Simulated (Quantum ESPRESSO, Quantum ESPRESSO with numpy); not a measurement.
## RbH: electron mobility, acoustic against temperature, fitted and tested on a withheld row

The database entry behind the starting cell differs from later determinations by our own check (0.1 to 0.3 % short, probably kX units), so it need not match the best structure at ambient conditions.

System: RbH, 1 Rb and 1 H in the cell, space group Fm-3m. Cell as run: a = 4.091, b = 4.091, c = 4.091 Å, angles 60.0, 60.0, 60.0°, 2 atoms. From the study “RbH: polar coupling, polarons and model mobilities”.

Method: DFT LDA, scalar-relativistic, plane waves, PseudoDojo norm-conserving pseudopotentials (Quantum ESPRESSO 7.5). Settings shared by all rows: cutoff 74 Ry, fixed occupations. The relaxation-time mobilities include in-scattering, computed again from the inputs after a first pass without it. The continuum model cannot tell whether a carrier traps itself on a few atoms, as holes do in many halides and oxides. Two models stand side by side: the polaron model dresses the carrier and counts polar modes alone, while the relaxation-time model keeps the bare mass and adds acoustic and impurity scattering, so their mobilities need not agree. Hellwarth's formula also reads low where kT is well under the phonon energy, by about 3kT/2ħω. These are closed-form models on parabolic, isotropic bands, good for trends.

Models at n = N_ionised = 1e16 cm^-3; no intervalley or optical deformation scattering.

The table, with one value held back:

| temperature (K) | electron mobility, acoustic (cm²/Vs) |
| --- | --- |
| 100 | 24400 |
| 150 | 13300 |
| 200 | 8610 |
| 300 | 4690 |
| 400 | 3050 |
| 500 | ? |
| 700 | 1320 |

Q: Fit the rows given and predict the electron mobility, acoustic at temperature = 500 K.

**Law.** Phonon-limited mobilities often follow a power of the temperature over a limited range, a straight line of ln μ against ln T. Only rows from 200 K up are used. In symbols, ln μ = c0 + c1 ln T, with electron mobility, acoustic in cm²/Vs.

**Fit.** Least squares on 4 rows: the means are 5.88617 for ln T and 8.18055 for ln μ; the sums about the means are Sxx = 0.832076 and Sxy = -1.24545. So c1 = Sxy/Sxx = -1.4968 and c0 = 8.18055 − c1 × 5.88617 = 16.991.

```
temperature (K)    ln T    ln μ  computed     fit  computed − fit
            200  5.2983  9.0607      8610  8608.5             1.5
            300  5.7038  8.4532      4690  4691.7            -1.7
            400  5.9915  8.0229      3050  3050.1            -0.1
            700  6.5511  7.1854      1320  1319.9             0.1
```

The exponent is c1 = -1.5, so μ goes as T^-1.5 over this range. This recovers the T^(−3/2) law that the deformation-potential formula has built in.

**Prediction.** At temperature = 500 K, ln T = 6.2146, the fit gives ln μ = 7.6890, so the law predicts 2184.2 cm²/Vs. The computed value is 2180 cm²/Vs, 4.2 below the prediction (0.2 % of it). The row lies between fitted rows, so this is an interpolation.

Measured cost of this study's runs, whether or not they are used above (LDA, RbH, 2 atoms, cutoff 74 Ry), on shared hosts:

| program | run | k-mesh | dense mesh | hardware | runs | wall time |
| --- | --- | --- | --- | --- | --- | --- |
| Quantum ESPRESSO's pw.x | SCF | 6×6×6 | – | 4 MPI ranks of Arm Neoverse V1 | 8 | 2.6 to 5.2 s each |
| Quantum ESPRESSO's pw.x | cell relaxation | 6×6×6 | – | 4 MPI ranks of Arm Neoverse V1 | 1 | 20 s |
| Quantum ESPRESSO's pw.x | states at fixed density | 20×20×20 | 20×20×20 | 4 MPI ranks of Arm Neoverse V1 | 1 | 41 s |
| Quantum ESPRESSO's pw.x | bands at fixed density | – | – | 4 MPI ranks of Arm Neoverse V1 | 8 | 1.7 to 18 s each |
| Quantum ESPRESSO's ph.x | phonons by linear response | 6×6×6 | – | 4 MPI ranks of Arm Neoverse V1 | 1 | 34 s |
| Quantum ESPRESSO's dynmat.x | zone-centre modes, IR and Raman | 6×6×6 | – | 1 thread of Arm Neoverse V1 | 2 | 0.46 to 0.47 s each |

Each time is that of one step. Some steps read the files of earlier runs, which need not all be listed here.

[Launcher and loader lines and one remark on files are left out of these logs.]

[Logs are printed without paths, hosts, clocks, repeated set-up lines and the standing remarks that a program may print on its own settings, such as how far it seeks lower states.]

[Hosts, paths, dates, database ids (printed as entryN), source tags and the programs' standing remarks are cut or masked in the printed files.]
